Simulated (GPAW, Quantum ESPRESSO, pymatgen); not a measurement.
## Germanium: a ladder of relaxations against experiment

The experiment: a structure determination of Germanium (doi:10.1107/S0021889875010965, 1975; from the Crystallography Open Database) gives coordinates of symmetry Fd-3m and, in the standard setting, a = 5.6578 Å, at 298.15 K. Of 2 other database entries left by a screen for date, conditions and known doubts (one for each paper, copies merged, outliers from papers on other subjects dropped), 2 agree within 0.3 % on the edges; their volumes differ by less than 0.1 %. The database also has entries of this formula in P4_32_12 and Cmce, which weren't examined. The calculations give a static lattice, without the thermal and zero-point expansion that the measured cell holds, so a cell somewhat smaller than measured can be the better one. How near does each level of theory come, and at what cost?

Method: plane-wave DFT, scalar-relativistic, without spin-orbit coupling; levels PBE, PBEsol, LDA, vdW-DF-cx, rev-vdW-DF2 and PBE-D3(BJ), program as each step says, in Quantum ESPRESSO 7.5.

### Step 1. Starting point

Symmetry: Fd-3m, No. 227, cubic system. Conventional cell: a = 5.658 Å, b = 5.658 Å, c = 5.658 Å, α = 90.00°, β = 90.00°, γ = 90.00°. Nearest to Ge lie 4 Ge at 2.45 Å.

### Step 2. PBE, the base run (Quantum ESPRESSO, GBRV 1.5 ultrasoft)

PBE is the base level; it sets the cell against which the other runs are read. The cutoff is 544 eV.

Contents of pw.in:

```
&control
  calculation = 'vc-relax'
  pseudo_dir = './'
  outdir = './tmp'
  disk_io = 'none'
  tstress = .true.
  tprnfor = .true.
  forc_conv_thr = 3.89e-04
  etot_conv_thr = 1.0e-4
  nstep = 60
/
&system
  ibrav = 0
  nat = 2
  ntyp = 1
  ecutwfc = 40
  ecutrho = 240
  occupations = 'smearing'
  smearing = 'fd'
  degauss = 0.00367
/
&electrons
  conv_thr = 1.0e-08
  mixing_beta = 0.4
  electron_maxstep = 120
/
&ions
/
&cell
  press_conv_thr = 0.15
/
ATOMIC_SPECIES
  Ge 72.630 ge_pbe_v1.4.uspp.F.UPF
CELL_PARAMETERS angstrom
  0.00000000 2.82891000 2.82891000
  2.82891000 0.00000000 2.82891000
  2.82891000 2.82891000 0.00000000
ATOMIC_POSITIONS crystal
  Ge 0.00000000 0.00000000 0.00000000
  Ge 0.25000000 0.25000000 0.25000000
K_POINTS automatic
  10 10 10 0 0 0
```

Launch:

```
OMP_NUM_THREADS=1 mpirun -n 4 pw.x -nk 4 -in pw.in > pw.x.log
```

Log:

```text
Program PWSCF v.7.5 starts

     This program is part of the open-source Quantum ESPRESSO suite
     for quantum simulation of materials; please cite
         "P. Giannozzi et al., J. Phys.:Condens. Matter 21 395502 (2009);
         "P. Giannozzi et al., J. Phys.:Condens. Matter 29 465901 (2017);
         "P. Giannozzi et al., J. Chem. Phys. 152 154105 (2020);
          URL
     in publications or presentations arising from this work. More details at

     Parallel version (MPI & OpenMP), running on       4 processor cores
     Number of MPI processes:                 4
     Threads/MPI process:                     1

     MPI processes distributed on     1 nodes
     178282 MiB available memory on the printing compute node when the environment starts

     Current dimensions of program PWSCF are:
     Max number of different atomic species (ntypx) = 10
     Max number of k-points (npk) =  40000
     Max angular momentum in pseudopotentials (lmaxx) =  4
     Message from routine setup:
     using ibrav=0 with symmetry is DISCOURAGED, use correct ibrav instead

     K-points division:     npool     =       4
     Subspace diagonalization in iterative solution of the eigenvalue problem:
     a serial algorithm will be used

     G-vector sticks info
     --------------------
     sticks:   dense  smooth     PW     G-vecs:    dense   smooth      PW
     Sum         955     637    199                19195    10417    1837

     Using Slab Decomposition

     bravais-lattice index     =            0
     lattice parameter (alat)  =       7.5602  a.u.
     unit-cell volume          =     305.5512 (a.u.)^3
     number of atoms/cell      =            2
     number of atomic types    =            1
     number of electrons       =        28.00
     number of Kohn-Sham states=           18
     kinetic-energy cutoff     =      40.0000  Ry
     charge density cutoff     =     240.0000  Ry
     scf convergence threshold =      1.0E-08
     mixing beta               =       0.4000
     number of iterations used =            8  plain     mixing
     energy convergence thresh.=      1.0E-04
     force convergence thresh. =      3.9E-04
     press convergence thresh. =      1.5E-01
     Exchange-correlation=  SLA  PW   PBX  PBC
                           (   1   4   3   4   0   0   0)
     nstep                     =           60

     celldm(1)=   7.560195  celldm(2)=   0.000000  celldm(3)=   0.000000
     celldm(4)=   0.000000  celldm(5)=   0.000000  celldm(6)=   0.000000

     crystal axes: (cart. coord. in units of alat)
               a(1) = (   0.000000   0.707107   0.707107 )
               a(2) = (   0.707107   0.000000   0.707107 )
               a(3) = (   0.707107   0.707107   0.000000 )

     reciprocal axes: (cart. coord. in units 2 pi/alat)
               b(1) = ( -0.707107  0.707107  0.707107 )
               b(2) = (  0.707107 -0.707107  0.707107 )
               b(3) = (  0.707107  0.707107 -0.707107 )

     PseudoPot. # 1 for Ge read from file:
     ./ge_pbe_v1.4.uspp.F.UPF
     Pseudo is Ultrasoft + core correction, Zval = 14.0
     Generated by new atomic code, or converted to UPF format
     Using radial grid of  873 points,  6 beta functions with:
                l(1) =   0
                l(2) =   0
                l(3) =   1
                l(4) =   1
                l(5) =   2
                l(6) =   2
     Q(r) pseudized with  8 coefficients,  rinner =    1.400   1.400   1.400
                                                       1.400   1.400

     atomic species   valence    mass     pseudopotential
     Ge               14.00    72.63000     Ge( 1.00)

     48 Sym. Ops., with inversion, found (24 have fractional translation)

   Cartesian axes

     site n.     atom                  positions (alat units)
         1        Ge     tau(   1) = (   0.0000000   0.0000000   0.0000000  )
         2        Ge     tau(   2) = (   0.3535534   0.3535534   0.3535534  )

     number of k points=    47  Fermi-Dirac smearing, width (Ry)=  0.0037
     [... k-point list left out ...]

     Dense  grid:    19195 G-vectors     FFT dimensions: (  40,  40,  40)

     Smooth grid:    10417 G-vectors     FFT dimensions: (  32,  32,  32)

     Estimated max dynamical RAM per process >      35.00 MB

     Estimated total dynamical RAM >     125.94 MB

     Check: negative core charge=   -0.000001

     Initial potential from superposition of free atoms

     starting charge      27.9983, renormalised to      28.0000
     Starting wfcs are   18 randomized atomic wfcs

     total cpu time spent up to now is        0.6 secs

     per-process dynamical memory:    22.3 Mb

     Self-consistent Calculation

     iteration #  1     ecut=    40.00 Ry     beta= 0.40
     Davidson diagonalization with overlap
     ethr =  1.00E-02,  avg # of iterations =  3.2

     Threshold (ethr) on eigenvalues was too large:
     Diagonalizing with lowered threshold

     Davidson diagonalization with overlap
     ethr =  1.17E-04,  avg # of iterations =  2.5

     total cpu time spent up to now is        1.3 secs

     total energy              =    -427.30006854 Ry
     estimated scf accuracy    <       0.03416052 Ry

     iteration #  2     ecut=    40.00 Ry     beta= 0.40
[...]
--------------------
     sticks:   dense  smooth     PW     G-vecs:    dense   smooth      PW
     Sum         967     649    199                20107    10969    1917

     Using Slab Decomposition

     bravais-lattice index     =            0
     lattice parameter (alat)  =       7.5602  a.u.
     unit-cell volume          =     322.1170 (a.u.)^3
     number of atoms/cell      =            2
     number of atomic types    =            1
     number of electrons       =        28.00
     number of Kohn-Sham states=           18
     kinetic-energy cutoff     =      40.0000  Ry
     charge density cutoff     =     240.0000  Ry
     scf convergence threshold =      1.0E-10
     mixing beta               =       0.4000
     number of iterations used =            8  plain     mixing
     press convergence thresh. =      1.5E-01
     Exchange-correlation=  SLA  PW   PBX  PBC
                           (   1   4   3   4   0   0   0)

     celldm(1)=   7.560195  celldm(2)=   0.000000  celldm(3)=   0.000000
     celldm(4)=   0.000000  celldm(5)=   0.000000  celldm(6)=   0.000000

     crystal axes: (cart. coord. in units of alat)
               a(1) = (  -0.000000   0.719661   0.719661 )
               a(2) = (   0.719661  -0.000000   0.719661 )
               a(3) = (   0.719661   0.719661  -0.000000 )

     reciprocal axes: (cart. coord. in units 2 pi/alat)
               b(1) = ( -0.694771  0.694771  0.694771 )
               b(2) = (  0.694771 -0.694771  0.694771 )
               b(3) = (  0.694771  0.694771 -0.694771 )

     PseudoPot. # 1 for Ge read from file:
     ./ge_pbe_v1.4.uspp.F.UPF
     Pseudo is Ultrasoft + core correction, Zval = 14.0
     Generated by new atomic code, or converted to UPF format
     Using radial grid of  873 points,  6 beta functions with:
                l(1) =   0
                l(2) =   0
                l(3) =   1
                l(4) =   1
                l(5) =   2
                l(6) =   2
     Q(r) pseudized with  8 coefficients,  rinner =    1.400   1.400   1.400
                                                       1.400   1.400

     atomic species   valence    mass     pseudopotential
     Ge               14.00    72.63000     Ge( 1.00)

     48 Sym. Ops., with inversion, found (24 have fractional translation)

   Cartesian axes

     site n.     atom                  positions (alat units)
         1        Ge     tau(   1) = (  -0.0000000   0.0000000   0.0000000  )
         2        Ge     tau(   2) = (   0.3598307   0.3598307   0.3598307  )

     number of k points=    47  Fermi-Dirac smearing, width (Ry)=  0.0037
     [... k-point list left out ...]

     Dense  grid:    20107 G-vectors     FFT dimensions: (  40,  40,  40)

     Smooth grid:    10969 G-vectors     FFT dimensions: (  32,  32,  32)

     Estimated max dynamical RAM per process >      36.52 MB

     Estimated total dynamical RAM >     131.35 MB

     Check: negative core charge=   -0.000001

     Initial potential from superposition of free atoms

     starting charge      27.9983, renormalised to      28.0000
     Starting wfcs are   18 randomized atomic wfcs

[...]
per-process dynamical memory:    37.5 Mb

     Self-consistent Calculation

[...]
total energy              =    -427.30106905 Ry
[...]
iteration #  5     ecut=    40.00 Ry     beta= 0.40
     Davidson diagonalization with overlap
     ethr =  2.08E-08,  avg # of iterations =  2.0

     total cpu time spent up to now is       15.7 secs

     total energy              =    -427.30107003 Ry
     estimated scf accuracy    <       0.00000065 Ry

     iteration #  6     ecut=    40.00 Ry     beta= 0.40
     Davidson diagonalization with overlap
     ethr =  2.31E-09,  avg # of iterations =  2.0

     total cpu time spent up to now is       16.1 secs

     total energy              =    -427.30107022 Ry
     estimated scf accuracy    <       0.00000007 Ry

     iteration #  7     ecut=    40.00 Ry     beta= 0.40
     Davidson diagonalization with overlap
     ethr =  2.36E-10,  avg # of iterations =  2.0

     total cpu time spent up to now is       16.5 secs

     total energy              =    -427.30107027 Ry
     estimated scf accuracy    <       0.00000001 Ry

     iteration #  8     ecut=    40.00 Ry     beta= 0.40
     Davidson diagonalization with overlap
     ethr =  3.64E-11,  avg # of iterations =  2.0

     total cpu time spent up to now is       16.9 secs

     total energy              =    -427.30107028 Ry
     estimated scf accuracy    <          3.6E-10 Ry

     iteration #  9     ecut=    40.00 Ry     beta= 0.40
     Davidson diagonalization with overlap
     ethr =  1.30E-12,  avg # of iterations =  2.0

     total cpu time spent up to now is       17.3 secs

     End of self-consistent calculation
     [... eigenvalues left out ...]
     the Fermi energy is     7.7606 ev

!    total energy              =    -427.30107029 Ry
     estimated scf accuracy    <          5.2E-12 Ry
     smearing contrib. (-TS)   =      -0.00006586 Ry
     internal energy E=F+TS    =    -427.30100442 Ry

     The total energy is F=E-TS. E is the sum of the following terms:
     one-electron contribution =    -284.04376654 Ry
     hartree contribution      =     167.37933435 Ry
     xc contribution           =    -116.58125487 Ry
     ewald contribution        =    -194.05531737 Ry

     convergence has been achieved in   9 iterations

     Forces acting on atoms (cartesian axes, Ry/au):

     atom    1 type  1   force =     0.00000000    0.00000000    0.00000000
     atom    2 type  1   force =     0.00000000    0.00000000    0.00000000

     Total force =     0.000000     Total SCF correction =     0.000000

     Computing stress (Cartesian axis) and pressure

          total   stress  (Ry/bohr**3)                   (kbar)     P=        0.38
   0.00000256   0.00000000  -0.00000000            0.38        0.00       -0.00
   0.00000000   0.00000256   0.00000000            0.00        0.38        0.00
  -0.00000000   0.00000000   0.00000256           -0.00        0.00        0.38

     Message from routine punch:
     Nothing written, as per user request (disk_io='none')

     [... timings left out ...]
=------------------------------------------------------------------------------=
   JOB DONE.
=------------------------------------------------------------------------------=
```

It took 18 s on 4 MPI ranks of Arm Neoverse V1, shared host; peak memory 0.29 GiB.

Relaxation path:

| step | energy less that of the first step (eV) | largest force (eV/Å) | volume (Å³) |
| --- | --- | --- | --- |
| 1 | 0.0000 | 0.0000 | 45.28 |
| 2 | -0.0152 | 0.0000 | 46.11 |
| 3 | -0.0243 | 0.0000 | 47.04 |
| 4 | -0.0262 | 0.0000 | 47.69 |
| 5 | -0.0262 | 0.0000 | 47.73 |
| 6 | -0.0264 | 0.0000 | 47.73 |

| conventional cell, symmetrised | before | after | change |
| --- | --- | --- | --- |
| a (Å) | 5.658 | 5.758 | +1.8 % |
| b (Å) | 5.658 | 5.758 | +1.8 % |
| c (Å) | 5.658 | 5.758 | +1.8 % |
| volume (Å³/atom) | 22.64 | 23.87 | +5.4 % |

The relaxed structure:

```xyz
2
Lattice="0.0000 2.8791 2.8791 2.8791 0.0000 2.8791 2.8791 2.8791 0.0000" Properties=species:S:1:pos:R:3 pbc="T T T"
Ge    0.0000    0.0000    0.0000
Ge    1.4396    1.4396    1.4396
```

Quantum ESPRESSO ends a cell relaxation with one calculation on a basis chosen anew, whose energy isn't comparable with those of the walk. The program keeps the symmetry of the start, so no distortion to lower symmetry was tested.

Conventional cell: a = 5.7583 Å (+1.78 %); volume 23.866 Å³ an atom.

PBE: volume error +5.4 %.

### Step 3. PBEsol

PBEsol weakens the gradient correction of PBE to suit densely packed solids, so it should fall between LDA and PBE.

Changes to pw.in since step 2:

```diff
@@ -32,3 +32,3 @@
 ATOMIC_SPECIES
-  Ge 72.630 ge_pbe_v1.4.uspp.F.UPF
+  Ge 72.630 ge_pbesol_v1.4.uspp.F.UPF
 CELL_PARAMETERS angstrom
```

Log:

```text
[banner, memory and clock lines left out]
Program PWSCF v.7.5 starts

          URL

     Message from routine setup:
     using ibrav=0 with symmetry is DISCOURAGED, use correct ibrav instead

     G-vector sticks info

     bravais-lattice index     =            0
     lattice parameter (alat)  =       7.5602  a.u.
     unit-cell volume          =     305.5512 (a.u.)^3
     number of atoms/cell      =            2
[...]
Total force =     0.000000     Total SCF correction =     0.000000

     Computing stress (Cartesian axis) and pressure

          total   stress  (Ry/bohr**3)                   (kbar)     P=        0.11
[...]
-0.00000000   0.00000078   0.00000000           -0.00        0.11        0.00
  -0.00000000   0.00000000   0.00000078           -0.00        0.00        0.11

     Message from routine punch:
     Nothing written, as per user request (disk_io='none')

     [... timings left out ...]
[key lines of the parts left out:]
!    total energy              =    -426.38076283 Ry
the Fermi energy is     8.2234 ev
convergence has been achieved in   8 iterations
```

It took 14 s on 4 MPI ranks; peak memory 0.29 GiB.

Conventional cell: a = 5.6741 Å (+0.29 %); volume 22.835 Å³ an atom.

PBEsol: volume error +0.9 %, against +5.4 % for PBE; the edges move by 1.46 % at most.

### Step 4. LDA

LDA binds too strongly as a rule, so it should give a small cell.

Changes to pw.in since step 3:

```diff
@@ -32,3 +32,3 @@
 ATOMIC_SPECIES
-  Ge 72.630 ge_pbesol_v1.4.uspp.F.UPF
+  Ge 72.630 ge_lda_v1.4.uspp.F.UPF
 CELL_PARAMETERS angstrom
```

Log:

```text
[banner, memory and clock lines left out]
Program PWSCF v.7.5 starts

          URL

     Message from routine setup:
     using ibrav=0 with symmetry is DISCOURAGED, use correct ibrav instead

     G-vector sticks info

     bravais-lattice index     =            0
     lattice parameter (alat)  =       7.5602  a.u.
     unit-cell volume          =     305.5512 (a.u.)^3
     number of atoms/cell      =            2
[...]
Total force =     0.000000     Total SCF correction =     0.000000

     Computing stress (Cartesian axis) and pressure

          total   stress  (Ry/bohr**3)                   (kbar)     P=        0.10
[...]
0.00000000   0.00000067  -0.00000000            0.00        0.10       -0.00
   0.00000000   0.00000000   0.00000067            0.00        0.00        0.10

     Message from routine punch:
     Nothing written, as per user request (disk_io='none')

     [... timings left out ...]
[key lines of the parts left out:]
!    total energy              =    -426.17075886 Ry
the Fermi energy is     8.4220 ev
convergence has been achieved in   8 iterations
```

The job ended after 14 s (4 MPI ranks; peak memory 0.28 GiB; 55 s of CPU time).

Conventional cell: a = 5.6213 Å (-0.64 %); volume 22.204 Å³ an atom.

LDA: volume error -1.9 %, against +5.4 % for PBE; the edges move by 2.38 % at most.

### Step 5. vdW-DF-cx

vdW-DF-cx is a nonlocal functional that holds dispersion in the density itself; it runs on the PBE potentials.

Changes to pw.in since step 4:

```diff
@@ -20,2 +20,3 @@
   degauss = 0.00367
+  input_dft = 'vdw-df-cx'
 /
@@ -32,3 +33,3 @@
 ATOMIC_SPECIES
-  Ge 72.630 ge_lda_v1.4.uspp.F.UPF
+  Ge 72.630 ge_pbe_v1.4.uspp.F.UPF
 CELL_PARAMETERS angstrom
```

Log:

```text
[banner, memory and clock lines left out]
Program PWSCF v.7.5 starts

          URL

     IMPORTANT: XC functional enforced from input :
     Exchange-correlation= VDW-DF-CX
                           (   1   4  27   0   1   0   0)
     Any further DFT definition will be discarded
     Please, verify this is what you really want

     Message from routine setup:
     using ibrav=0 with symmetry is DISCOURAGED, use correct ibrav instead

[...]
-0.00000000  -0.00000000   0.00000007           -0.00       -0.00        0.01

     Message from routine punch:
     Nothing written, as per user request (disk_io='none')

     [... timings left out ...]
Note: The following floating-point exceptions are signalling: IEEE_UNDERFLOW_FLAG
Note: The following floating-point exceptions are signalling: IEEE_UNDERFLOW_FLAG
Note: The following floating-point exceptions are signalling: IEEE_UNDERFLOW_FLAG
Note: The following floating-point exceptions are signalling: IEEE_UNDERFLOW_FLAG
[key lines of the parts left out:]
!    total energy              =    -425.02233087 Ry
the Fermi energy is     8.2424 ev
convergence has been achieved in   9 iterations
```

Run time: 36 s. Hardware: 4 MPI ranks; peak memory 0.35 GiB.

Conventional cell: a = 5.6682 Å (+0.18 %); volume 22.764 Å³ an atom.

vdW-DF-cx: volume error +0.6 %, against +5.4 % for PBE; the edges move by 1.56 % at most.

(Continued in part 2 of 2.)

[Logs are printed without paths, hosts, clocks, repeated set-up lines and the standing remarks that a program may print on its own settings, such as how far it seeks lower states.]

[Hosts, paths, dates, database ids (printed as entryN), source tags and the programs' standing remarks are cut or masked in the printed files.]

[Quantum ESPRESSO's closing line is left out.]
